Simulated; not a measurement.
# Lattice dynamics of BaF2 (Frankdicksonite, Fm-3m), part 2 of 2

Aim: the phonons of BaF2 (Frankdicksonite, Fm-3m) at a cell relaxed beforehand at this level. After the zone centre comes a 4×4×4 q mesh on a 8×8×8 k mesh.

DFT LDA, scalar-relativistic, plane waves, PAW; PAW set soft_1.

So far. Step 2 (Modes at Γ): Before it was imposed, the acoustic sum rule was missed by 5.0e-4 eV/Å² and the charge sum rule by 2.9e-5 e. Small misses are needed for a sound result but don't prove that mesh and cutoff are converged. The lowest optical mode is real, 200 cm⁻¹.

### 3. Phonons on a q mesh

Stability and thermal properties need the whole zone. Linear response on a 4×4×4 q mesh gives force constants as far as a supercell of that size would, and the tensors from the zone-centre run are typed in so that the long-range dipole term is interpolated apart.

File input.yaml:

```yaml
crystal:
  lattice:
    - [0.0, 3.0219807682, 3.0219807682]
    - [3.0219807682, 0.0, 3.0219807682]
    - [3.0219807682, 3.0219807682, 0.0]
  atoms:
    - { symbol: Ba, position: [0.0, 0.0, 0.0] }
    - { symbol: F, position: [0.25, 0.25, 0.25] }
    - { symbol: F, position: [0.75, 0.75, 0.75] }
kpoints:
  mp_grid: { grid: [8, 8, 8] }
hamiltonian:
  xc: lda
  pseudopotentials: { kind: paw, paw: { folder: soft_1 }, xc_functional: pbe }
scf:
  occupations: { method: fixed }
output:
  eigenvalues: true
phonons:
  method: dfpt
  qmesh: [4, 4, 4]
  temperatures: { t_max: 1000, t_step: 50 }
  qpath:
    path:
      - [[0.0, 0.0, 0.0], [0.5, 0.0, 0.5], [0.625, 0.25, 0.625]]
      - [[0.375, 0.375, 0.75], [0.0, 0.0, 0.0], [0.5, 0.5, 0.5], [0.5, 0.25, 0.75], [0.5, 0.0, 0.5]]
    npoints: 10
  non_analytic_term:
    high_frequency_dielectric_tensor: [[2.4688, 0.0, 0.0], [0.0, 2.4688, 0.0], [0.0, 0.0, 2.4688]]
    born_effective_charges:
      - { species: Ba, tensor: [[2.6396, 0.0, 0.0], [0.0, 2.6396, 0.0], [0.0, 0.0, 2.6396]] }
      - { species: F, tensor: [[-1.3198, 0.0, 0.0], [0.0, -1.3198, 0.0], [0.0, 0.0, -1.3198]] }
      - { species: F, tensor: [[-1.3198, 0.0, 0.0], [0.0, -1.3198, 0.0], [0.0, 0.0, -1.3198]] }
    source: "zone-centre run at this cell"
```

Run with:

```bash
dft run input.yaml --threads 4 --pin off --max-ram 10240MiB --backend cpu --events-out ev --progress --plain --runs-dir out
```

Numbers of over 12 decimals in the logs are rounded to 6 here.

Log:

```text
Warning: phonons: the dynamical matrix that this run interpolates holds no multipole term above the dipole-dipole one, and a site of this crystal is no centre of inversion, so its interpolated transverse optical and acoustic branches and sound speeds can stay off near Gamma, and the density of states and the thermodynamics with them. What a run solves at a wave vector of phonons.qpoints, Gamma apart, where the deck admits one, is free of this, and under fd what a larger phonons.supercell samples
[...]
Crystal: 3 atoms, lattice volume = 55.196 Å³
Basis set: ecut = 420 eV, 1067 PW (Γ), exchange–correlation on 60×60×60 points (8 copies of the dense FFT grid, shifted against one another)
Bands: 16, of which v1, the nominal top of the filled ones, is band 12 counted from 1 (11 counted from 0)
Symmetry: 48 space group operations
k-points: 29 of 512
[...]
SCF iter   1: F=—  HF=-7376.894011 eV  |F-HF|=—  |Δ(HF+E_count)|=         —  Δρ=1.62e-1  dr2=1.26e1  ethr=3.10e-3  ⟨swp⟩=5.2  Hψ=2540  notcnv=0  defer=36
[...]
SCF iter  10: F=-7373.477776 eV  HF=-7373.477776 eV  |F-HF|=9.09e-13  |Δ(HF+E_count)|=  8.19e-12  Δρ=1.45e-8  dr2=1.11e-13  ethr=1.00e-12  ⟨swp⟩=5.0  Hψ=1804  notcnv=0
SCF 1 converged in 10 iterations: F = -7373.477776 eV  dr2 = 1.11e-13
[...]
NSCF: frozen V_eff on 29 k-points
[...]
DFPT response loops at q = (0, 0, 0) (fractional): preconditioner auto → none (the input reference at scf.mixing.eps_inf says where Resta's filter doesn't serve); β = 0.50; Broyden in place of MSR1
[...]
SCF converged after 10 iterations
Free energy (F): -7373.477776 eV
[...]
Internal energy: -7373.477776 eV  (E = F + TS)
E sigma→0 (E₀):  -7373.477776 eV
Fermi energy:    3.471493 eV
[...]
--- Band table (eV; the first three rows and the last of 29) ---
  k-point 0: bands = [... 8 lower, 1.6760, 3.3046, 3.3046, 3.3046, 10.2350, 12.9160, 12.9160, 15.4888]
  k-point 1: bands = [... 8 lower, 1.8811, 3.1833, 3.2877, 3.2877, 10.6141, 12.8949, 12.8949, 15.2592]
  k-point 2: bands = [... 8 lower, 2.3672, 2.9441, 3.2631, 3.2631, 11.4581, 12.8759, 12.8759, 14.6845]
  k-point 28: bands = [... 8 lower, 3.0386, 3.0796, 3.0796, 3.1319, 10.9076, 13.5855, 13.7771, 13.7771]
--- Phonons (Γ-DFPT): 2 representative perturbations + reference (Σ response iterations 6) ---
  ASR residual: 1.140e-5 → 0.000e0 eV/Å²; symmetrization residual: 2.062e-6 eV/Å²
  ASR residual per site (eV/Å²): 8.37e-7 1.14e-5 1.14e-5
  Γ frequencies (cm⁻¹): 0.00 0.00 0.00 200.02 200.02 200.02 255.45 255.45 255.45
--- Phonons (arbitrary-q DFPT): 8 irreducible q on the 4×4×4 mesh ---
  q = [0.0000, 0.0000, 0.0000] (star 1, of the zone-centre solve; hermiticity 9.42e-7, symmetrization 2.19e-13): -0.00 -0.00 0.00 200.02 200.02 200.02 255.45 255.45 255.45
  q = [0.0000, 0.0000, 0.2500] (star 8, 2 solved perturbations on 288 of 512 k-point pairs; hermiticity 2.12e-7, symmetrization 8.63e-14): 48.15 48.15 104.18 205.48 205.48 240.42 246.53 246.53 332.52
[...]
q = [0.0000, 0.2500, 0.2500] (star 6, 4 solved perturbations in 528 linear systems a pass and spin channel, the states on 164 of 512 k-point pairs; hermiticity 4.06e-7, symmetrization 5.20e-14): 62.59 62.59 113.43 197.54 197.54 218.21 249.40 249.40 342.62
[...]
sum rule: each row above includes the acoustic sum rule's correction from the zone centre's row sums; it moved no ω² by more than (0.40 cm⁻¹)²
  mesh force constants: q→R imaginary residual 2.04e-18; ASR residual 1.140e-5 → 0.000e0 eV/Å²; symmetrization residual 5.329e-15 eV/Å²
  interpolated dispersion: 63 rows × 9 modes
  density of states and harmonic sums: on the 20×20×20 q-mesh, interpolated from the force constants of a 4×4×4 supercell (with the dipole–dipole term of supplied tensors)
  largest difference from the sums on the solved wave vectors: F 1.24e-2 eV, S 1.64e-5 and C_V 3.99e-6 eV/K
  zero-point energy: 0.106495 eV/cell   skipped modes (ω ≤ 0): 3   left out of the sums: 4.17e-5 of the cell's modes: C_V's classical limit lies that fraction below 3 k_B per atom; for a crystal, a wire or a layer, F and S can be off by more, and a phonons.interpolated_qmesh denser along its periods is the remedy for the sampling
```

Run time: 71 s. Hardware: 4 threads of Intel Xeon Platinum 8488C (Sapphire Rapids), shared host; peak memory 1.3 GiB.

Numbers from this step:

```yaml
sum_rule_residual_before_enforcement: 1.14e-5 eV/Å²
lowest_frequency_on_the_path: 0 cm⁻¹
highest_frequency_on_the_path_or_at_a_solved_wavevector: 352.9 cm⁻¹
mean_frequency: 190.9 cm⁻¹
debye_temperature_second_moment: 382 K
logarithmic_mean_frequency: 172 cm⁻¹
lowest_mode_on_the_q_mesh_acoustic_modes_at_gamma_apart: 48.15 cm⁻¹
zero_point_energy_per_atom: 35.5 meV
heat_capacity_at_300_k: 23.06 J/(mol atoms K)
vibrational_entropy_at_300_k: 30.72 J/(mol atoms K)
edges_of_the_widest_gap_between_branches_on_path_and_mesh: 255.4, 301.6 cm⁻¹
```

Frequencies (cm⁻¹) solved at each irreducible wavevector; negative means imaginary. Frequencies by wavevector, by row:

```
q in reciprocal lattice units  star  mode 1  mode 2  mode 3  mode 4  mode 5  mode 6  mode 7  mode 8  mode 9
                        0 0 0     1       0       0       0     200     200     200   255.4   255.4   255.4
                     0 0 0.25     8    48.1    48.1   104.2   205.5   205.5   240.4   246.5   246.5   332.5
                     0 0 -0.5     4    67.6    67.6   157.2   214.1   214.1   229.8   234.4   234.4   301.6
                  0 0.25 0.25     6    62.6    62.6   113.4   197.5   197.5   218.2   249.4   249.4   342.6
                  0 0.25 -0.5    24    82.6   104.2   147.4   188.4   201.4   204.1   238.2   246.6   318.9
                 0 0.25 -0.25    12    71.5    99.2   134.7   192.9   210.8   221.4   226.5   253.2     317
                  0 -0.5 -0.5     3    96.3    96.3   163.9   164.8   195.4   195.4   240.2   240.2   329.3
              0.25 -0.5 -0.25     6   102.4   133.5   133.5   169.6   190.6   219.8   219.8   255.1   315.5
```

Interpolated from a 4×4×4 q mesh, with the LO-TO term (at Γ the limit along the path; where Γ stands inside the path, tables give the limit on arrival). The phonon branches at the labelled points (cm⁻¹):

```
    point  branch 1  branch 2  branch 3  branch 4  branch 5  branch 6  branch 7  branch 8  branch 9
        Γ         0         0         0       200       200       255       255       255       353
  halfway        63        63       113       198       198       218       249       249       343
        X        96        96       164       165       195       195       240       240       329
  halfway        94       106       159       166       196       198       239       242       326
        U        89       124       145       174       196       205       235       247       319
jump to K        89       124       145       174       196       205       235       247       319
  halfway        58        73       116       196       214       228       237       254       327
        Γ         0         0         0       200       200       255       255       255       353
  halfway        48        48       104       206       206       240       246       246       332
        L        68        68       157       214       214       230       234       234       302
  halfway        82       104       149       195       198       218       228       251       311
        W       102       134       134       170       191       220       220       255       316
  halfway        99       108       156       166       193       203       235       247       323
        X        96        96       164       165       195       195       240       240       329
```

The phonon branches as a text plot (rows in cm⁻¹):

```
    346 |********                 **********
    331 |        *******        **          **                ***
    316 |               ********              **     *********
    301 |                                       *****
    287 |
    272 |
    257 |******             ***************           *******
    243 |  **  *************    ****       ****** ****       ****
    228 |    **           *******            ************  ***
    213 |      *           *********         *****************
    199 |************************************        ****   *****
    184 |        *         **                          *****
    169 |         *********                              ********
    154 |         **   ***                     ********     ***
    140 |        *        *****               *        *****
    125 |       *        ** *  *             *          ** *
    110 |      *       **    ** *           *         **    ***
     96 |    **   *********    * *                   *  *********
     81 |       **         ****   **       *       *****
     66 |   *  *               **         *   *******
     51 |  * **                 **  *       **
     37 |   *                     **     ***
     22 | **                        **  **
      7 |**                          ****
         Γ           X  U|K            Γ         L        W     X
```

Tetrahedra on a 20×20×20 mesh, mean over bins of 5 cm-1. Interpolated from a 4×4×4 q mesh. The phonon density of states by wavenumber; read off at these points:

```
wavenumber (cm⁻¹)  phonon density of states (1/cm⁻¹/cell)
                2                                  2.0e-5
               18                                 0.00102
               38                                 0.00517
               52                                  0.0115
               68                                  0.0311
               88                                  0.0396
               92                                  0.0398
              102                                  0.0212
              118                                  0.0185
              138                                  0.0271
              148                                  0.0419
              152                                  0.0216
              168                                 0.00941
              188                                  0.0183
              198                                   0.124
              202                                  0.0862
              218                                  0.0587
              238                                  0.0547
              252                                   0.106
              268                                       0
              288                                       0
              302                                 0.00229
              318                                   0.053
              338                                  0.0112
              352                                  8.2e-4
```

The partial phonon density of states has structure finer than the step of the table below, so its rows give means over 20 cm⁻¹, whole bins alone (the curve runs from -10 to 373 cm⁻¹). Peaks (cm⁻¹: height): Ba 91.1: 0.0365, 144.0: 0.0387, 199.4: 0.0106; F 196.9: 0.101, 249.9: 0.108, 317.3: 0.0466.

Phonopy on the run's constants, 17x17x17 mesh, Gaussian sigma 2.7 cm-1. Interpolated from a 4×4×4 q mesh. Partial phonon density of states against wavenumber; means over each step; values in 1/cm⁻¹/cell:

```
wavenumber (cm⁻¹)       Ba        F
                0   5.7e-5   1.6e-5
               20  0.00126   3.3e-4
               40  0.00518  0.00117
               60   0.0168  0.00293
               80   0.0337  0.00418
              100   0.0257  0.00251
              120   0.0160  0.00154
              140   0.0276  0.00180
              160  0.00884  0.00339
              180   7.1e-4   0.0175
              200  0.00729   0.0765
              220  0.00266   0.0478
              240  0.00103   0.0670
              260   2.5e-4   0.0264
              280        0        0
              300   8.8e-5  0.00434
              320  0.00144   0.0335
              340  0.00136  0.00892
              360   8.5e-5   3.4e-4
```

Harmonic thermodynamic functions per atom, from the density of states. Interpolated from a 4×4×4 q mesh. Thermodynamic functions, by row:

```
T (K)  F_vib (meV/atom)  S (J/mol-atom/K)  C_V (J/mol-atom/K)
    0              35.5                 0                   0
   50             35.08             2.714               5.572
  100             32.01             9.332               13.99
  200             15.59             21.74               21.04
  300            -11.83             30.72               23.06
  400            -47.32             37.48               23.85
  500            -89.04             42.84               24.23
  600            -135.8             47.28               24.45
  700            -186.8             51.06               24.58
  800            -241.5             54.35               24.66
  900            -299.4             57.26               24.72
 1000            -360.1             59.87               24.76
```

Harmonic mean-square displacement, third of the trace. Interpolated from a 4×4×4 q mesh. Mean square displacements, by row:

```
T (K)  Ba1 U_eq (Å²)  F2 U_eq (Å²)  F3 U_eq (Å²)
    0         0.0013       0.00427       0.00427
  100        0.00275       0.00552       0.00552
  300        0.00751       0.01181       0.01181
  600        0.01487       0.02259       0.02259
```

Symmetry leaves 8 wavevectors to solve. The lowest mode among them, the acoustic zeros apart, lies at q = (0, 0, 0.25) and is real, 48.1 cm⁻¹.

### 4. Isotope substitution

An isotope changes the mass and not the force constants, so no new electronic calculation is needed; the shifts show which modes move this element.

The same force constants with the mass of Ba changed from 137.327 to 133.905 u (phonopy, no LO-TO term). Both lists are sorted by frequency; levels can cross, so a row need not hold one and the same mode. Modes under 3 cm⁻¹ are left out. Isotope shifts, by row:

```
          q  rank  natural mass (cm⁻¹)  changed mass (cm⁻¹)
      0 0 0     4                  200                200.6
      0 0 0     5                  200                200.6
      0 0 0     6                  200                200.6
      0 0 0     7                255.4                255.4
      0 0 0     8                255.4                255.4
      0 0 0     9                255.4                255.4
   0 0 0.25     1                48.15                48.66
   0 0 0.25     2                48.15                48.66
   0 0 0.25     3                104.2                105.3
   0 0 0.25     4                205.5                205.9
   0 0 0.25     5                205.5                205.9
   0 0 0.25     6                240.4                240.4
   0 0 0.25     7                246.5                246.5
   0 0 0.25     8                246.5                246.5
   0 0 0.25     9                332.5                333.2
   0 0 -0.5     1                67.58                68.33
   0 0 -0.5     2                67.58                68.33
   0 0 -0.5     3                157.2                  159
   0 0 -0.5     4                214.1                214.4
   0 0 -0.5     5                214.1                214.4
   0 0 -0.5     6                229.8                229.9
   0 0 -0.5     7                234.4                234.4
   0 0 -0.5     8                234.4                234.4
   0 0 -0.5     9                301.6                301.6
0 0.25 0.25     1                62.59                63.25
0 0.25 0.25     2                62.59                63.25
0 0.25 0.25     3                113.4                114.7
0 0.25 0.25     4                197.5                197.9
0 0.25 0.25     5                197.5                197.9
0 0.25 0.25     6                218.2                218.2
0 0.25 0.25     7                249.4                249.4
0 0.25 0.25     8                249.4                249.4
0 0.25 0.25     9                342.6                343.2
```

A mode of this element alone would shift by +1.27 %. The highest zone-centre frequency without the field goes from 255.4 to 255.4 cm⁻¹ (+0.0 %). The product of the frequency ratios over all optical modes at Γ is 1.008; the product rule, (m/m′)^(3k/2) (M′/M)^(3/2) with k = 1 such atoms and M the mass of the cell, gives 1.008.

### 5. Outcome

```
space group (within 0.01 Å)                             : Fm-3m
volume per atom                                         : 18.4 Å³
gap on the k-mesh                                       : 6.76 eV
highest optical mode at the zone centre (no LO-TO term) : 255 cm⁻¹
top of the zone-centre spectrum with the field          : 353 cm⁻¹
lowest optical zone-centre mode                         : 200 cm⁻¹
mean high-frequency dielectric constant                 : 2.47
mean static dielectric constant                         : 7.69
largest Born charge (third of the trace)                : 2.64 e
lowest mode on the q mesh (acoustic modes at Γ apart)   : 48.1 cm⁻¹
highest frequency on the path or at a solved wavevector : 353 cm⁻¹
zero-point energy per atom                              : 35.5 meV
heat capacity at 300 K                                  : 23.1 J/(mol atoms K)
vibrational entropy at 300 K                            : 30.7 J/(mol atoms K)
Debye temperature (second moment)                       : 382 K
imaginary modes on the 4×4×4 q mesh                     : none
```

What this shows: The structure is a minimum as far as tested: no mode is imaginary at the 8 irreducible wavevectors of the 4×4×4 mesh, and the softest away from the acoustic zeros lies at 48 cm⁻¹. Without the field, the optical modes at Γ span 200 to 255 cm⁻¹. The highest mode in this list at Γ, 255.4 cm⁻¹, is mostly motion of F (100 % of the kinetic energy). With the macroscopic field of the longitudinal modes the top of the zone-centre spectrum lies at 353 cm⁻¹, against 255 cm⁻¹ without it. Lattice motion raises the mean dielectric constant from 2.469 to 7.685. The strongest infrared line is at 200 cm⁻¹. Averaged over orientations, the strongest Raman line at 532 nm and 300 K is at 255 cm⁻¹. On the path and the mesh, the widest gap between branches runs from 255 to 302 cm⁻¹. The program warns that the interpolation holds no quadrupole term, so branches close to Γ can be off in this crystal. Spin-orbit coupling is left out, which can matter for the heavy elements here. The PAW files were made for PBE and serve the other functionals too. These are harmonic frequencies at zero temperature: anharmonic shifts, linewidths and thermal expansion are left out.

[Logs are printed without paths, hosts, clocks, repeated set-up lines and the standing remarks that a program may print on its own settings, such as how far it seeks lower states.]

[Hosts, paths, dates, database ids (printed as entryN), source tags and the programs' standing remarks are cut or masked in the printed files.]
